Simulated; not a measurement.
## Te2Pt (model structure): what the settings do to the optical spectrum

Aim: to see which settings the spectrum of Te2Pt (model structure) depends on, and what each costs. The cell was made here by substitution or stacking, whether or not such a phase is known.

Main program and level: unnamed code; DFT, PBE, plane-wave PAW, default files, scalar-relativistic, independent-particle optical response without local fields.

### Step 1. Set-up

The cell holds 3 atoms: 1 Pt and 2 Te. Cell: a = 4.045 Å, b = 4.045 Å, c = 29.298 Å, α = 90.0°, β = 90.0°, γ = 120.0°. All Se replaced by Te in a single layer of PtSe2. Vacuum lies along c. The height across the vacuum is the one that the program set for its solve, not the one typed.

### Step 2. Relaxation

Spectra hang on bond lengths, so the cell is first brought to its minimum.

This step: DFT, PBE, plane-wave PAW, default files, scalar-relativistic, relaxation.

Input file input.yaml:

```yaml
crystal:
  lattice:
    - [4.04489787, 0.0, 0.0]
    - [-2.02244894, 3.50298431, 0.0]
    - [0.0, 0.0, 18.531]
  atoms:
    - { symbol: Pt, position: [0.33333333, 0.66666667, 0.5] }
    - { symbol: Te, position: [0.0, 0.0, 0.57417562] }
    - { symbol: Te, position: [0.66666667, 0.33333333, 0.42582438] }
  periodic: [true, true, false]
kpoints:
  mp_grid: { grid: [8, 8, 1] }
scf:
  occupations: { method: fermi_dirac, width: 0.05 }
hamiltonian:
  xc: pbe
  pseudopotentials: { kind: paw }
output:
  forces: true
  stress: true
relax:
  f_tol: 0.02
  max_steps: 50
  cell: {}
```

On the command line:

```
$ dft run input.yaml --threads 4 --pin off --max-ram 8192MiB --backend cpu --events-out ev --progress --plain --runs-dir out
```

Numbers of over 12 decimals in the logs are rounded to 6 here.

The program printed:

```text
[...]
F+E_penalty+E_count = -26484.02055201 eV   max|allowed force component| = 7.686e-3 eV/Å   (the final SCF, on the basis selected at the relaxed cell)
  cell:  # Å, volume = 410.6939 Å³
    - [4.023217, 2.8712777779182843e-9, 0]
    - [-2.011608, 3.484208, 0]
    - [0, 0, 29.298194]
  atoms:
    - { symbol: Pt, position: [0.333333, 0.666667, 0.316248] }
    - { symbol: Te, position: [4.2859976873319947e-19, 0, 0.363718] }
    - { symbol: Te, position: [0.666667, 0.333333, 0.268778] }
[key lines of the parts left out:]
SCF converged after 6 iterations
Free energy (F): -26484.020552 eV
Fermi energy:    -4.412245 eV
P = ½ c Tr σ = -0.0299 N/m
```

Wall time 7.3 s (4 threads of Arm Neoverse V2, shared host); peak memory 0.77 GiB.

With the open boundary the program solves in a cell lengthened to 29.3 Å along the normal; volumes below are of that cell.

Step by step:

```tsv
step	energy less that of the first step (eV)	largest force component (eV/Å)	volume (Å³)
1	0.0000	0.0460	415.13
2	0.0007	0.1833	409.92
3	-0.0024	0.0210	411.57
4	-0.0026	0.0077	410.69
5*	-0.0024	0.0077	410.69
```

Relaxation steps marked * repeat the geometry before them on a plane-wave basis chosen anew for their cell, so energy and pressure can jump there. Relaxation step 2 was tried and not accepted.

The run keeps the 12 symmetry operations that it works with, so distortions that break them were not tested.

```tsv
cell as run	before	after	change
a (Å)	4.045	4.023	-0.5 %
b (Å)	4.045	4.023	-0.5 %
```

The atoms that moved most (Å, along periodic axes as changes of fractional coordinates times the final cell, across vacuum about the mean position):

```tsv
atom	dx	dy	dz	length
Te2	0.000	0.000	0.016	0.016
Te3	0.000	0.000	-0.016	0.016
```

The relaxed structure:

```xyz
3
Lattice="4.0232 0.0000 0.0000 -2.0116 3.4842 0.0000 0.0000 0.0000 29.2982" Properties=species:S:1:pos:R:3
Pt    0.0000    2.3228    9.2655
Te    0.0000    0.0000   10.6563
Te    2.0116    1.1614    7.8747
```

The relaxation ends with a largest force component of 0.0077 eV/Å.

### Step 3. Spectrum

The spectrum is a sum over vertical transitions between filled and empty bands at the fixed density, so many empty bands are needed.

This step: DFT, PBE, plane-wave PAW, default files, scalar-relativistic, independent-particle optical response without local fields.

Input file input.yaml:

```yaml
crystal:
  lattice:
    - [4.0232165229, 2.9e-09, 0.0]
    - [-2.0116082639, 3.4842077123, 0.0]
    - [0.0, 0.0, 17.78]
  atoms:
    - { symbol: Pt, position: [0.3333333333, 0.6666666667, 0.5] }
    - { symbol: Te, position: [0.0, 0.0, 0.5782213875] }
    - { symbol: Te, position: [0.6666666667, 0.3333333333, 0.4217786125] }
kpoints:
  mp_grid: { grid: [8, 8, 1] }
scf:
  occupations: { method: fixed }
hamiltonian:
  xc: pbe
  pseudopotentials: { kind: paw }
output:
  optics:
    e_range: [0, 12]
    de: 0.05
    sigma: 0.05
    nscf_kmesh: { grid: [15, 15, 1] }
    bands: { spectra_wanted_up_to: 12 }
```

The program printed:

```text
[...]
Crystal: 3 atoms, lattice volume = 249.235 Å³
Basis set: ecut = 420 eV, 4895 PW (Γ)
Bands: 30, of which v1, the nominal top of the filled ones, is band 25 counted from 1 (24 counted from 0)
[...]
k-points: 10 of 64
[...]
SCF 1 converged in 10 iterations: F = -26484.020567 eV  dr2 = 6.08e-13
[...]
SCF converged after 10 iterations
Free energy (F): -26484.020567 eV
[...]
Fermi energy:    0.542844 eV
[...]
(head of the table of spectra)
# eps_inf(xx yy zz) = 9.930506 9.930506 4.167259
# eps_inf_bands = all
# eps_inf_summed_bands(xx yy zz) = 9.864083 9.864083 4.098229
# eps_inf_completed(xx yy zz) = 9.930506 9.930506 4.167259
# k_sum = mesh_cells
# eps2_relative_error = 0.0007
# eps_inf_relative_error = 0.0038
# f_sum_n_eff(xx yy zz) = 23.444687 23.444687 23.152530 of n_electrons = 50.000000
# f_sum_n_eff_momentum_only(xx yy zz) = 16.125926 16.125926 15.901473
# n_bands = 64
# n_bands_set_by = photon_energy
# valid_up_to_ev = 17.275844
# evaluated_top_ev = 117.450000
# all_electron_strengths = true
# band_completion = completed
# lanczos_steps = 9
# wanted_up_to_ev = 12.000000
# change_inside_cells = 0.0003 (estimated)
```

Elapsed: 26 s, on 4 threads; peak memory 1.1 GiB.

This step gave:

- static polarisability along x: 12.64 Å
- onset (0.5 % absorbance, or the direct gap if higher): 1.041 eV
- strongest absorbance peak: 5.172 eV
- peak absorbance: 22.56 %
- least direct gap on the mesh: 1.041 eV
- bands summed: 64
- spectra valid up to: 17.28 eV
- program's estimate of the k-sum error in Im epsilon: 0.07 %
- electrons in the f-sum: 23.44

The absorbance of the free sheet, E ∥ x or y has structure finer than the step of the table below, so its rows give means over 0.25 eV, whole bins alone (the curve runs from 0 to 12 eV). Peaks (eV: height): 1.350: 20.8, 2.300: 14.9, 2.700: 13.9, 3.450: 15.1, 4.700: 18.8, 5.150: 22.2, 5.850: 14.7.

Table of absorbance of the free sheet, E ∥ x or y by photon energy; means over each step:

```tsv
photon energy (eV)	absorbance of the free sheet, E ∥ x or y (%)
0.75	5.6e-5
1.00	4.26
1.25	14.7
1.50	16.1
1.75	12.5
2.00	10.3
2.25	12.7
2.50	11.9
2.75	11.4
3.00	7.97
3.25	9.30
3.50	10.5
3.75	5.37
4.00	4.89
4.25	5.23
4.50	10.1
4.75	16.1
5.00	16.0
5.25	19.1
5.50	14.9
5.75	12.8
6.00	12.2
6.25	8.55
6.50	6.63
6.75	5.42
7.00	6.27
7.25	5.14
7.50	4.89
7.75	4.53
8.00	5.53
8.25	6.72
8.50	7.88
8.75	8.43
9.00	7.73
9.25	7.94
9.50	9.00
9.75	9.86
10.00	11.2
10.25	10.0
10.50	8.22
10.75	8.67
11.00	8.29
11.25	8.02
11.50	6.46
11.75	7.51
```

### Step 4. Functional LDA

The cell stays as it is, so only the potential changes with the functional.

This step: DFT, LDA, plane-wave PAW, default files, scalar-relativistic, independent-particle optical response without local fields.

input.yaml, as its differences from that of step 3:

```diff
@@ -14,3 +14,3 @@
 hamiltonian:
-  xc: pbe
+  xc: lda
   pseudopotentials: { kind: paw }
```

The program printed:

```text
[...]
Crystal: 3 atoms, lattice volume = 249.235 Å³
Basis set: ecut = 420 eV, 4895 PW (Γ)
Bands: 30, of which v1, the nominal top of the filled ones, is band 25 counted from 1 (24 counted from 0)
[...]
k-points: 10 of 64
[...]
SCF 1 converged in 10 iterations: F = -25900.153242 eV  dr2 = 1.67e-12
[...]
SCF converged after 10 iterations
Free energy (F): -25900.153242 eV
[...]
Fermi energy:    0.271667 eV
[...]
(head of the table of spectra)
# eps_inf(xx yy zz) = 10.556433 10.556433 4.220016
# eps_inf_bands = all
# eps_inf_summed_bands(xx yy zz) = 10.488629 10.488629 4.149540
# eps_inf_completed(xx yy zz) = 10.556433 10.556433 4.220016
# k_sum = mesh_cells
# eps2_relative_error = 0.0007
# eps_inf_relative_error = 0.0037
# f_sum_n_eff(xx yy zz) = 23.324660 23.324660 23.024113 of n_electrons = 50.000000
# f_sum_n_eff_momentum_only(xx yy zz) = 16.062705 16.062705 15.830371
# n_bands = 63
# n_bands_set_by = photon_energy
# valid_up_to_ev = 17.272672
# evaluated_top_ev = 117.500000
# all_electron_strengths = true
# band_completion = completed
# lanczos_steps = 10
# wanted_up_to_ev = 12.000000
# change_inside_cells = 0.0003 (estimated)
```

The job ended after 26 s (4 threads; peak memory 1.1 GiB).

This step gave:

* static polarisability along x: 13.52 Å
* onset (0.5 % absorbance, or the direct gap if higher): 0.9870 eV
* strongest absorbance peak: 5.096 eV
* peak absorbance: 21.71 %
* least direct gap on the mesh: 0.9870 eV
* bands summed: 63
* spectra valid up to: 17.27 eV
* electrons in the f-sum: 23.32

The absorbance of the free sheet has structure finer than the step of the table below, so its rows give means over 0.5 eV, whole bins alone (the curve runs from 0 to 12 eV). Peaks (eV: height): base run 1.35: 20.8, 2.30: 14.9, 2.70: 13.9, 3.45: 15.1, 4.70: 18.8, 5.15: 22.2, 5.85: 14.7; functional LDA 1.30: 21.0, 2.25: 15.0, 2.60: 13.8, 3.40: 15.2, 4.60: 19.6, 5.10: 21.7, 10.00: 11.0.

The runs together. The absorbance of the free sheet by photon energy; means over each step:

```tsv
photon energy (eV)	base run (%)	functional LDA (%)
0.5	0	0
1.0	5.07	6.84
1.5	15.7	15.5
2.0	11.0	10.7
2.5	12.7	12.6
3.0	8.52	8.36
3.5	9.07	8.70
4.0	4.97	5.45
4.5	11.0	12.8
5.0	16.8	16.6
5.5	14.7	14.3
6.0	11.8	11.1
6.5	6.70	6.36
7.0	5.87	5.44
7.5	4.77	4.79
8.0	5.36	5.65
8.5	7.80	7.79
9.0	7.91	7.69
9.5	9.08	8.86
10.0	10.8	10.1
10.5	8.62	8.97
11.0	8.45	8.17
11.5	6.96	6.57
```

The static polarisability goes from 12.6 to 13.5 Å, the least direct gap goes from 1.04 to 0.987 eV, the onset goes from 1.04 to 0.987 eV and the strongest peak goes from 5.17 to 5.10 eV, at about the same cost.

### Step 5. Sum at the mesh points, 13×13×1

How good is the plain sum over mesh points?

This step: DFT, PBE, plane-wave PAW, default files, scalar-relativistic, independent-particle optical response without local fields.

input.yaml, as its differences from that of step 4:

```diff
@@ -14,3 +14,3 @@
 hamiltonian:
-  xc: lda
+  xc: pbe
   pseudopotentials: { kind: paw }
@@ -21,3 +21,4 @@
     sigma: 0.05
-    nscf_kmesh: { grid: [15, 15, 1] }
+    nscf_kmesh: { grid: [13, 13, 1] }
+    kdotp_interpolation: "off"
     bands: { spectra_wanted_up_to: 12 }
```

The program printed:

```text
[...]
Crystal: 3 atoms, lattice volume = 249.235 Å³
Basis set: ecut = 420 eV, 4895 PW (Γ)
Bands: 30, of which v1, the nominal top of the filled ones, is band 25 counted from 1 (24 counted from 0)
[...]
k-points: 10 of 64
[...]
SCF 1 converged in 10 iterations: F = -26484.020567 eV  dr2 = 6.08e-13
[...]
SCF converged after 10 iterations
Free energy (F): -26484.020567 eV
[...]
Fermi energy:    0.542844 eV
[...]
(head of the table of spectra)
# eps_inf(xx yy zz) = 9.812722 9.812722 4.167212
# eps_inf_bands = all
# eps_inf_summed_bands(xx yy zz) = 9.746304 9.746304 4.098149
# eps_inf_completed(xx yy zz) = 9.812722 9.812722 4.167212
# k_sum = mesh_points (output.optics.kdotp_interpolation: off)
# eps_inf_relative_error = 0.0150
# f_sum_n_eff(xx yy zz) = 23.440210 23.440210 23.161554 of n_electrons = 50.000000
# f_sum_n_eff_momentum_only(xx yy zz) = 16.121877 16.121877 15.902491
# n_bands = 64
# n_bands_set_by = photon_energy
# valid_up_to_ev = 17.345187
# evaluated_top_ev = 117.350000
# all_electron_strengths = true
# band_completion = completed
# lanczos_steps = 10
# wanted_up_to_ev = 12.000000
```

Wall time 12 s (4 threads); peak memory 0.75 GiB.

Numbers from this step:

* static polarisability along x: 12.47 Å
* least direct gap on the mesh: 1.100 eV
* bands summed: 64
* spectra valid up to: 17.35 eV
* electrons in the f-sum: 23.44

The sum runs over mesh points 0.14 Å⁻¹ apart with no interpolation, so peaks are partly noise of the mesh and static values carry its error.

The absorbance of the free sheet has structure finer than the step of the table below, so its rows give means over 0.25 eV, whole bins alone (the curve runs from 0 to 12 eV). Peaks (eV: height): base run 1.350: 20.8, 2.300: 14.9, 2.700: 13.9, 3.450: 15.1, 4.700: 18.8, 5.150: 22.2, 5.850: 14.7; sum at the mesh points, 13×13×1 1.200: 17.6, 1.400: 28.5, 2.050: 19.9, 2.350: 16.0, 2.600: 18.0, 4.650: 19.9, 5.150: 30.6.

The runs together. Absorbance of the free sheet against photon energy; means over each step:

```tsv
photon energy (eV)	base run (%)	sum at the mesh points, 13×13×1 (%)
0.75	5.6e-5	0
1.00	4.26	2.95
1.25	14.7	13.2
1.50	16.1	20.4
1.75	12.5	5.36
2.00	10.3	15.2
2.25	12.7	10.3
2.50	11.9	11.0
2.75	11.4	12.1
3.00	7.97	7.00
3.25	9.30	10.8
3.50	10.5	8.89
3.75	5.37	4.89
4.00	4.89	5.87
4.25	5.23	3.95
4.50	10.1	12.3
4.75	16.1	14.1
5.00	16.0	13.5
5.25	19.1	23.0
5.50	14.9	11.9
5.75	12.8	12.5
6.00	12.2	12.0
6.25	8.55	9.42
6.50	6.63	6.41
6.75	5.42	5.85
7.00	6.27	5.31
7.25	5.14	5.99
7.50	4.89	4.31
7.75	4.53	4.71
8.00	5.53	5.40
8.25	6.72	6.92
8.50	7.88	7.24
8.75	8.43	8.98
9.00	7.73	7.36
9.25	7.94	8.26
9.50	9.00	8.47
9.75	9.86	10.7
10.00	11.2	10.1
10.25	10.0	10.2
10.50	8.22	8.26
10.75	8.67	9.21
11.00	8.29	8.00
11.25	8.02	6.88
11.50	6.46	7.71
11.75	7.51	7.22
```

The static polarisability goes from 12.6 to 12.5 Å and the least direct gap goes from 1.04 to 1.10 eV, in 46 % of the base run's time.

### Step 6. One more variant

In this try the input is made faulty on purpose, to show what that does.

input.yaml, as its differences from that of step 5:

```diff
@@ -13,2 +13,3 @@
   occupations: { method: fixed }
+  max_iter: 60
 hamiltonian:
@@ -21,4 +22,4 @@
     sigma: 0.05
-    nscf_kmesh: { grid: [13, 13, 1] }
-    kdotp_interpolation: "off"
+    nscf_kmesh: { grid: [15, 15, 1] }
     bands: { spectra_wanted_up_to: 12 }
+    eta: 2000
```

The program printed:

```text
Error: YAML parse error: error: line 25 column 5: unknown field `eta`, expected one of e_range, de, sigma, scheme, scissors, drude_damping, nscf_kmesh, kdotp_interpolation, bands, direct_gap_floor, off_mesh_gap_check, smearing_carriers
  --> <input>:25:5
   |
23 |     nscf_kmesh: { grid: [15, 15, 1] }
24 |     bands: { spectra_wanted_up_to: 12 }
25 |     eta: 2000
   |     ^ unknown field `eta`, expected one of e_range, de, sigma, scheme, scissors, drude_damping, nscf_kmesh, kdotp_interpolation, bands, direct_gap_floor, off_mesh_gap_check, smearing_carriers
```

Wall time 0.02 s (4 threads); peak memory 0.023 GiB.

The run ended with an error.

The program's message: “Error: YAML parse error: error: line 25 column 5: unknown field `eta`, expected one of e_range, de, sigma, scheme, scissors, drude_damping, nscf_kmesh, kdotp_interpolation, bands, direct_gap_floor, of …”

The change that led to it: output.optics.eta = 2000.

The cure is to go back to the base run's input.

### Step 7. Open boundary along the normal

A sheet's results per area should not hang on the cell's height; this step tests that.

input.yaml, as its differences from that of step 6:

```diff
@@ -9,2 +9,3 @@
     - { symbol: Te, position: [0.6666666667, 0.3333333333, 0.4217786125] }
+  periodic: [true, true, false]
 kpoints:
@@ -13,3 +14,2 @@
   occupations: { method: fixed }
-  max_iter: 60
 hamiltonian:
@@ -24,2 +24 @@
     bands: { spectra_wanted_up_to: 12 }
-    eta: 2000
```

The program printed:

```text
[...]
Crystal: 3 atoms, lattice volume = 411.604 Å³
Basis set: ecut = 420 eV, 8103 PW (Γ)
Bands: 30, of which v1, the nominal top of the filled ones, is band 25 counted from 1 (24 counted from 0)
[...]
k-points: 10 of 64
[...]
SCF 1 converged in 10 iterations: F = -26484.020550 eV  dr2 = 1.80e-12
[...]
SCF converged after 10 iterations
Free energy (F): -26484.020550 eV
[...]
Fermi energy:    -4.770100 eV
[...]
(head of the table of spectra)
# eps_inf(xx yy zz) = 6.407684 6.407684 2.917839
# eps_inf_bands = all
# eps_inf_summed_bands(xx yy zz) = 6.368535 6.368535 2.877244
# eps_inf_completed(xx yy zz) = 6.407684 6.407684 2.917839
# k_sum = mesh_cells
# eps2_relative_error = 0.0007
# eps_inf_relative_error = 0.0038
# f_sum_n_eff(xx yy zz) = 23.703656 23.703656 23.424932 of n_electrons = 50.000000
# f_sum_n_eff_momentum_only(xx yy zz) = 16.234238 16.234238 16.026578
# n_bands = 76
# n_bands_set_by = photon_energy
# valid_up_to_ev = 17.666755
# evaluated_top_ev = 117.800000
# all_electron_strengths = true
# band_completion = completed
# lanczos_steps = 8
# wanted_up_to_ev = 12.000000
# change_inside_cells = 0.0002 (estimated)
```

Wall time 48 s (4 threads); peak memory 1.5 GiB; 3 min of CPU time.

Read-outs, printed or worked out from the files:

| Property | Result |
| --- | --- |
| static polarisability along x | 12.64 Å |
| onset (0.5 % absorbance, or the direct gap if higher) | 1.041 eV |
| strongest absorbance peak | 5.174 eV |
| peak absorbance | 22.26 % |
| least direct gap on the mesh | 1.041 eV |
| bands summed | 76 |
| spectra valid up to | 17.67 eV |
| electrons in the f-sum | 23.70 |

The absorbance of the free sheet has structure finer than the step of the table below, so its rows give means over 0.25 eV, whole bins alone (the curve runs from 0 to 12 eV). Peaks (eV: height): base run 1.350: 20.8, 2.300: 14.9, 2.700: 13.9, 3.450: 15.1, 4.700: 18.8, 5.150: 22.2, 5.850: 14.7; open boundary along the normal 1.350: 20.8, 2.300: 14.9, 2.700: 13.9, 3.450: 15.1, 4.700: 18.9, 5.150: 21.8, 5.850: 15.5.

The runs together. The absorbance of the free sheet by photon energy; means over each step:

```tsv
photon energy (eV)	base run (%)	open boundary along the normal (%)
0.75	5.6e-5	5.6e-5
1.00	4.26	4.26
1.25	14.7	14.7
1.50	16.1	16.1
1.75	12.5	12.5
2.00	10.3	10.3
2.25	12.7	12.7
2.50	11.9	11.9
2.75	11.4	11.4
3.00	7.97	7.97
3.25	9.30	9.30
3.50	10.5	10.5
3.75	5.37	5.28
4.00	4.89	4.98
4.25	5.23	5.34
4.50	10.1	10.2
4.75	16.1	16.1
5.00	16.0	15.4
5.25	19.1	19.0
5.50	14.9	15.1
5.75	12.8	13.4
6.00	12.2	11.9
6.25	8.55	8.78
6.50	6.63	6.83
6.75	5.42	5.38
7.00	6.27	5.23
7.25	5.14	4.98
7.50	4.89	5.11
7.75	4.53	4.72
8.00	5.53	5.72
8.25	6.72	7.07
8.50	7.88	8.06
8.75	8.43	8.27
9.00	7.73	7.52
9.25	7.94	7.91
9.50	9.00	9.48
9.75	9.86	9.66
10.00	11.2	10.4
10.25	10.0	9.18
10.50	8.22	9.27
10.75	8.67	9.45
11.00	8.29	8.47
11.25	8.02	7.64
11.50	6.46	6.58
11.75	7.51	6.86
```

The static polarisability stays at 12.6 Å, the least direct gap stays at 1.04 eV, the onset stays at 1.04 eV and the strongest peak stays at 5.17 eV, at 1.9 times the base run's time.

[end of part 1 of 2]

[Logs are printed without paths, hosts, clocks, repeated set-up lines and the standing remarks that a program may print on its own settings, such as how far it seeks lower states.]

[Hosts, paths, dates, database ids (printed as entryN), source tags and the programs' standing remarks are cut or masked in the printed files.]
